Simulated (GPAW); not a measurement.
# Optical response of CdO (Monteponite)

Aim: the dielectric function of CdO (Monteponite), and the optical constants that follow from it.

Program: GPAW 26.7.0. Level of theory: DFT, LDA, plane-wave PAW (GPAW data sets), scalar-relativistic, RPA, optical limit. Results are calculated unless marked as measured.

## Step 1: The starting structure

The structure is cubic, space group Fm-3m (No. 225). Conventional cell: a = 4.699 Å, b = 4.699 Å, c = 4.699 Å, α = 90.00°, β = 90.00°, γ = 90.00°. Cd has 6 O at 2.35 Å nearest. Nearest to O lie 6 Cd at 2.35 Å. Farther neighbours and most contacts between anions are not listed.

## Step 2: Ground state

First the ground state: is it a metal or has it a gap?

This step: DFT, LDA, plane-wave PAW (GPAW data sets), scalar-relativistic, ground state (GPAW 26.7.0).

Input file gs.py:

```python
from ase import Atoms
from ase.dft.bandgap import bandgap
from gpaw import GPAW, PW, FermiDirac

atoms = Atoms(['Cd', 'O'],
              cell=[[0.000000000000, 2.349500000000, 2.349500000000],
                    [2.349500000000, 0.000000000000, 2.349500000000],
                    [2.349500000000, 2.349500000000, 0.000000000000]],
              scaled_positions=[[0.000000000000, 0.000000000000, 0.000000000000],
                                [0.500000000000, 0.500000000000, 0.500000000000]],
              pbc=[True, True, True])
atoms.calc = GPAW(mode=PW(500), xc='LDA', kpts={'size': (8, 8, 8), 'gamma': True},
                  occupations=FermiDirac(0.05), maxiter=150, txt='gs.txt')
print('energy (eV)', atoms.get_potential_energy())
print('Fermi level (eV)', atoms.calc.get_fermi_level())
print('valence electrons', atoms.calc.get_number_of_electrons())
print('gap (eV)', bandgap(atoms.calc, output=None)[0])
print('direct gap (eV)', bandgap(atoms.calc, direct=True, output=None)[0])
atoms.calc.write('gs.gpw')
```

Started as:

```sh
$ OMP_NUM_THREADS=1 python gs.py
```

Numbers of over 12 decimals in the logs are rounded to 6 here.

Output:

```text
__  _  _
 | _ |_)|_||  |
 |__||  | ||/\| - 26.7.0

Versions:
  Python: 3.12.14
  ASE:    3.29.0
  Numpy:  2.5.5
  Scipy:  1.18.1
  Libxc:  7.0.0

Input parameters:
  mode=PW(ecut=500.0),
  kpts=MonkhorstPack(size=(8, 8, 8), gamma=True),
  maxiter=150,
  occupations=Occupations(name='fermi-dirac', width=0.05, fixmagmom=False),
  xc=XC(name='LDA')

Diagonalizing LCAO Hamiltonian
Converting LCAO to pw mode

               O

       Cd

Atoms  # Å, Bohr magnetons
|   | symbol |        x |        y |        z |    initial magnetic moments |
| 0 |     Cd | 0.000000 | 0.000000 | 0.000000 | ( 0.0000,  0.0000,  0.0000) |
| 1 |      O | 2.349500 | 2.349500 | 2.349500 | ( 0.0000,  0.0000,  0.0000) |

Unit cell  # Å
| periodic |        x |        y |        z |  lengths |    angles |
|      yes | 0.000000 | 2.349500 | 2.349500 | 3.322695 | 60.000000 |
|      yes | 2.349500 | 0.000000 | 2.349500 | 3.322695 | 60.000000 |
|      yes | 2.349500 | 2.349500 | 0.000000 | 3.322695 | 60.000000 |

Number of symmetries: 48
Symmetry operations  # r_c * U_cc + t_c -> r_c
|    | kind |            matrix            |
|  0 |  σ   |  1, 0, 0,  1, 0,-1,  1,-1, 0 |
|  1 |  C2  |  1, 0, 0,  1,-1, 0,  1, 0,-1 |
|  2 |  E   |  1, 0, 0,  0, 1, 0,  0, 0, 1 |
|  3 |  σ   |  1, 0, 0,  0, 0, 1,  0, 1, 0 |
|  4 |  C4  |  1, 0,-1,  1, 0, 0,  1,-1, 0 |
|  5 |  S6  |  1, 0,-1,  1,-1, 0,  1, 0, 0 |
|  6 |  σ   |  1, 0,-1,  0, 1,-1,  0, 0,-1 |
|  7 |  C3  |  1, 0,-1,  0, 0,-1,  0, 1,-1 |
|  8 |  S6  |  1,-1, 0,  1, 0, 0,  1, 0,-1 |
|  9 |  C4  |  1,-1, 0,  1, 0,-1,  1, 0, 0 |
| 10 |  C3  |  1,-1, 0,  0,-1, 1,  0,-1, 0 |
| 11 |  σ   |  1,-1, 0,  0,-1, 0,  0,-1, 1 |
| 12 |  σ   |  0, 1, 0,  1, 0, 0,  0, 0, 1 |
| 13 |  C4  |  0, 1, 0,  0, 1,-1, -1, 1, 0 |
| 14 |  C3  |  0, 1, 0,  0, 0, 1,  1, 0, 0 |
| 15 |  S6  |  0, 1, 0, -1, 1, 0,  0, 1,-1 |
| 16 |  C2  |  0, 1,-1,  1, 0,-1,  0, 0,-1 |
| 17 |  σ   |  0, 1,-1,  0, 1, 0, -1, 1, 0 |
| 18 |  S4  |  0, 1,-1,  0, 0,-1,  1, 0,-1 |
| 19 |  C4  |  0, 1,-1, -1, 1, 0,  0, 1, 0 |
| 20 |  C3  |  0, 0, 1,  1, 0, 0,  0, 1, 0 |
| 21 |  σ   |  0, 0, 1,  0, 1, 0,  1, 0, 0 |
| 22 |  S6  |  0, 0, 1,  0,-1, 1, -1, 0, 1 |
| 23 |  C4  |  0, 0, 1, -1, 0, 1,  0,-1, 1 |
| 24 |  S4  |  0, 0,-1,  1, 0,-1,  0, 1,-1 |
| 25 |  C3  |  0, 0,-1,  0, 1,-1,  1, 0,-1 |
| 26 |  C2  |  0, 0,-1,  0,-1, 0, -1, 0, 0 |
| 27 |  S6  |  0, 0,-1, -1, 0, 0,  0,-1, 0 |
| 28 |  S4  |  0,-1, 1,  1,-1, 0,  0,-1, 0 |
| 29 |  C4  |  0,-1, 1,  0, 0, 1, -1, 0, 1 |
| 30 |  C2  |  0,-1, 1,  0,-1, 0,  1,-1, 0 |
| 31 |  σ   |  0,-1, 1, -1, 0, 1,  0, 0, 1 |
| 32 |  C3  |  0,-1, 0,  1,-1, 0,  0,-1, 1 |
| 33 |  S6  |  0,-1, 0,  0, 0,-1, -1, 0, 0 |
| 34 |  S4  |  0,-1, 0,  0,-1, 1,  1,-1, 0 |
| 35 |  C2  |  0,-1, 0, -1, 0, 0,  0, 0,-1 |
| 36 |  C2  | -1, 1, 0,  0, 1, 0,  0, 1,-1 |
| 37 |  S6  | -1, 1, 0,  0, 1,-1,  0, 1, 0 |
| 38 |  S4  | -1, 1, 0, -1, 0, 1, -1, 0, 0 |
| 39 |  C3  | -1, 1, 0, -1, 0, 0, -1, 0, 1 |
| 40 |  S6  | -1, 0, 1,  0, 0, 1,  0,-1, 1 |
| 41 |  C2  | -1, 0, 1,  0,-1, 1,  0, 0, 1 |
| 42 |  C3  | -1, 0, 1, -1, 1, 0, -1, 0, 0 |
| 43 |  S4  | -1, 0, 1, -1, 0, 0, -1, 1, 0 |
| 44 |  C2  | -1, 0, 0,  0, 0,-1,  0,-1, 0 |
| 45 |  i   | -1, 0, 0,  0,-1, 0,  0, 0,-1 |
| 46 |  σ   | -1, 0, 0, -1, 1, 0, -1, 0, 1 |
| 47 |  C2  | -1, 0, 0, -1, 0, 1, -1, 1, 0 |

BZ-sampling:
  Number of BZ points: 512
  Number of IBZ points: 29

  Monkhorst-Pack size: [8, 8, 8]
  Monkhorst-Pack shift: [0.0625, 0.0625, 0.0625]

K-points  # in reciprocal-cell coordinates
|     |                                coordinates |     weight |
|   0 | (  0.00000000,   0.00000000,   0.00000000) | 0.00195312 |
|   1 | (  0.12500000,   0.12500000,   0.00000000) | 0.01171875 |
|   2 | (  0.12500000,   0.12500000,   0.12500000) | 0.01562500 |
|   3 | (  0.25000000,   0.12500000,   0.12500000) | 0.02343750 |
|   4 | (  0.25000000,   0.25000000,   0.00000000) | 0.01171875 |
|   5 | (  0.25000000,   0.25000000,   0.12500000) | 0.04687500 |
|   6 | (  0.25000000,   0.25000000,   0.25000000) | 0.01562500 |
|   7 | (  0.37500000,   0.25000000,  -0.37500000) | 0.04687500 |
|   8 | (  0.37500000,   0.25000000,   0.12500000) | 0.04687500 |
|   9 | (  0.37500000,   0.25000000,   0.25000000) | 0.04687500 |
| ... |                                            |            |
|  28 | (  0.50000000,   0.50000000,   0.50000000) | 0.00781250 |

Plane wave coefficients: 684
Cutoff: 500.0 eV

Spin-components: 1 (collinear spins)
Bands:           13
Projectors:      11
Spin-degeneracy: 2
Datatype:        complex128

Parallelization:
  kpt:    1
  domain: 1
  band:   1

Density:
  Valence electrons: 18.0
  Components: 1
  Grid points: [18 18 18]
  Charge: 0.0  # |e|

Potential:
  Grid points: [18 18 18]

species:
  Cd:
    name:    Cadmium
    id:
    Z:       48.0
    valence: 12
    core:    36
    charge:  0.0  # [|e|]
    compensation charges:
      type: gauss
      rc: 0.38  # [Å]
      lmax: 2
    cutoffs:
      filter: 2.12  # [Å]
      core: 2.62  # [Å]
    projectors
    | kind |    occ | energy [eV] | rcut [Å] |
    |   5s |  2.000 |      -5.950 |    1.191 |
    |   5p |  0.000 |      -1.328 |    1.228 |
    |   4d | 10.000 |     -11.904 |    1.164 |
    |    s |        |      21.261 |    1.191 |
    |    p |        |      25.883 |    1.228 |
    |    d |        |      15.307 |    1.164 |

    Using partial waves for Cd as LCAO basis

  O:
    name:    Oxygen
    id:
    Z:       8.0
    valence: 6
    core:    2
    charge:  0.0  # [|e|]
    compensation charges:
      type: gauss
      rc: 0.21  # [Å]
      lmax: 2
    cutoffs:
      filter: 1.17  # [Å]
      core: 0.83  # [Å]
    projectors
    | kind |    occ | energy [eV] | rcut [Å] |
    |   2s |  2.000 |     -23.752 |    0.688 |
    |   2p |  4.000 |      -9.195 |    0.598 |
    |    s |        |       3.459 |    0.688 |
    |    p |        |      18.016 |    0.598 |
    |    d |        |       0.000 |    0.619 |

    Using partial waves for O as LCAO basis

Reference energy: -154063.874720  # eV

eigensolver:
  PPCG
  Converge bands: occupied
  niter=2

density mixing:
  MSR1-Mixer
  Pratt-step length: 0.05
  Maximum mixing coefficient: 0.75
  Old densities: 10
  SVD Regularization: 0.005
  Good broyden scale: 1.0
  Trust region scale: 1.0
  Backstep threshold: 4.0
  History deletion threshold: 6.0
  Fourier metric: weight=20.0, sigma=0.015

occupation numbers:
  Fermi-Dirac:
    width: 0.0500  # eV

poisson solver:
  ecut: 4000.0  # eV

xc functional:
  name: None

convergence criteria:
- Maximum [total energy] change in last 3 cyles: 0.0005 eV / valence electron
- Maximum integral of absolute [dens]ity change: 0.0001 electrons / valence electron
- Maximum integral of absolute [eigenst]ate change: 4e-08 eV^2 / valence electron
maximum number of iterations: 150

SCF iterations
|iter     |      energy | eigst |  dens |
|iter:   1||  -10.885593 | -0.55 |       |
|iter:   2||  -10.426207 | -1.99 | -0.98 |
|iter:   3||   -9.381459 | -0.84 | -1.03 |
|iter:   4||   -9.356610 | -3.27 | -1.52 |
|iter:   5||   -9.345536 | -3.54 | -1.78 |
|iter:   6||   -9.345553 | -5.12 | -3.00 |
|iter:   7||   -9.345559c| -6.51 | -3.37 |
|iter:   8||   -9.345559c| -8.44c| -4.43c|

Converged in 8 steps
SCF loop duration: 5.312 s (0.664 s/step)
Energy contributions relative to reference atoms: (reference = -154063.874720)

Energy contributions:
  Kinetic:          19.647448
  Coulomb:         -16.656327
  Zero:              0.000576
  External:          0.000000
  Xc:              -12.336801
  Entropy:          -0.000910
  Spinorbit:         0.000000
  ----------------------------
  Free energy:      -9.346014
  Extrapolated:     -9.345559

dipole moment: (-15.387318, -15.387318, -15.387318)  # |e|*Ang

Fermi level: 6.180
Eigenvalues  # (at kpt = [0.000, 0.000, 0.000])
| band index |      eig [eV] | occ [0-2] |
|          0 |       -11.174 |     2.000 |
|        ... |               |           |
|          2 |        -0.585 |     2.000 |
|          3 |        -0.585 |     2.000 |
|          4 |        -0.293 |     2.000 |
|          5 |        -0.293 |     2.000 |
|          6 |         4.595 |     2.000 |
|          7 |         4.595 |     2.000 |
|          8 |         4.595 |     2.000 |
|          9 |         5.464 |     2.000 |
|         10 |        22.891 |     0.000 |
|         11 |        22.891 |     0.000 |
|         12 |        22.891 |     0.000 |

No gap
No difference between direct/indirect transitions

--- standard output ---
energy (eV) -9.345559
Fermi level (eV) 6.179914
valence electrons 18.0
gap (eV) 0.0
direct gap (eV) 0.0
```

Run time: 7.2 s. Hardware: 1 thread of Arm Neoverse V1, shared host; peak memory 0.13 GiB.

Numbers from this step:

- energy: -9.346 eV
- Fermi energy: 6.180 eV
- electrons: 18

There are states at the Fermi level within the smearing, so the occupations stay smeared and the carriers get a Drude term.

## Step 3: Bands for the response

The response needs many more empty bands than the density does.

This step: DFT, LDA, plane-wave PAW (GPAW data sets), scalar-relativistic, bands at fixed density (GPAW 26.7.0).

Input file nscf.py:

```python
from ase.dft.bandgap import bandgap
from gpaw import GPAW, FermiDirac

calc = GPAW('gs.gpw').fixed_density(kpts={'size': (24, 24, 24), 'gamma': True}, nbands=31, convergence={'bands': 25},
                                    occupations=FermiDirac(0.05), txt='nscf.txt')
print('gap (eV)', bandgap(calc, output=None)[0])
print('direct gap (eV)', bandgap(calc, direct=True, output=None)[0])
print('top band over the Fermi level (eV)', min(calc.get_eigenvalues(kpt=k)[24] for k in range(len(calc.get_ibz_k_points()))) - calc.get_fermi_level())
calc.write('full.gpw', mode='all')
```

Started as:

```sh
$ OMP_NUM_THREADS=1 python nscf.py
```

Output:

```text
Diagonalizing LCAO Hamiltonian
Converting LCAO to pw mode
convergence criteria:
- Maximum integral of absolute [eigenst]ate change: 4e-08 eV^2 / valence electron
maximum number of iterations: 150

SCF iterations
|iter     |      energy | eigst |  dens |
|iter:   1||             | +3.18 |       |
|iter:   2||             | +1.28 |       |
|iter:   3||             | -0.85 |       |
|iter:   4||             | -2.16 |       |
|iter:   5||             | -3.71 |       |
|iter:   6||             | -4.85 |       |
|iter:   7||             | -6.29 |       |
|iter:   8||             | -7.17 |       |
|iter:   9||             | -7.69c|       |
SCF steps: 9
  __  _  _
 | _ |_)|_||  |
 |__||  | ||/\| - 26.7.0

Versions:
  Python: 3.12.14
  ASE:    3.29.0
  Numpy:  2.5.5
  Scipy:  1.18.1
  Libxc:  7.0.0

Input parameters:
  mode=PW(ecut=500.0),
  convergence={'bands': 25},
  gpts=array([18, 18, 18]),
  kpts=MonkhorstPack(size=(24, 24, 24), gamma=True),
  maxiter=150,
  nbands=31,
  occupations=Occupations(name='fermi-dirac', width=0.05, fixmagmom=False),
  parallel={},
  xc=XC(name='LDA')

--- standard output ---
gap (eV) 0.0
direct gap (eV) 0.0
top band over the Fermi level (eV) 34.186678
```

The job ended after 2.9 min (1 thread; peak memory 0.34 GiB).

(Continued in part 2 of 2.)

[Machine, clock and banner lines and Python warnings are left out of the logs.]

[Logs are printed without paths, hosts, clocks, repeated set-up lines and the standing remarks that a program may print on its own settings, such as how far it seeks lower states.]

[Hosts, paths, dates, database ids (printed as entryN), source tags and the programs' standing remarks are cut or masked in the printed files.]
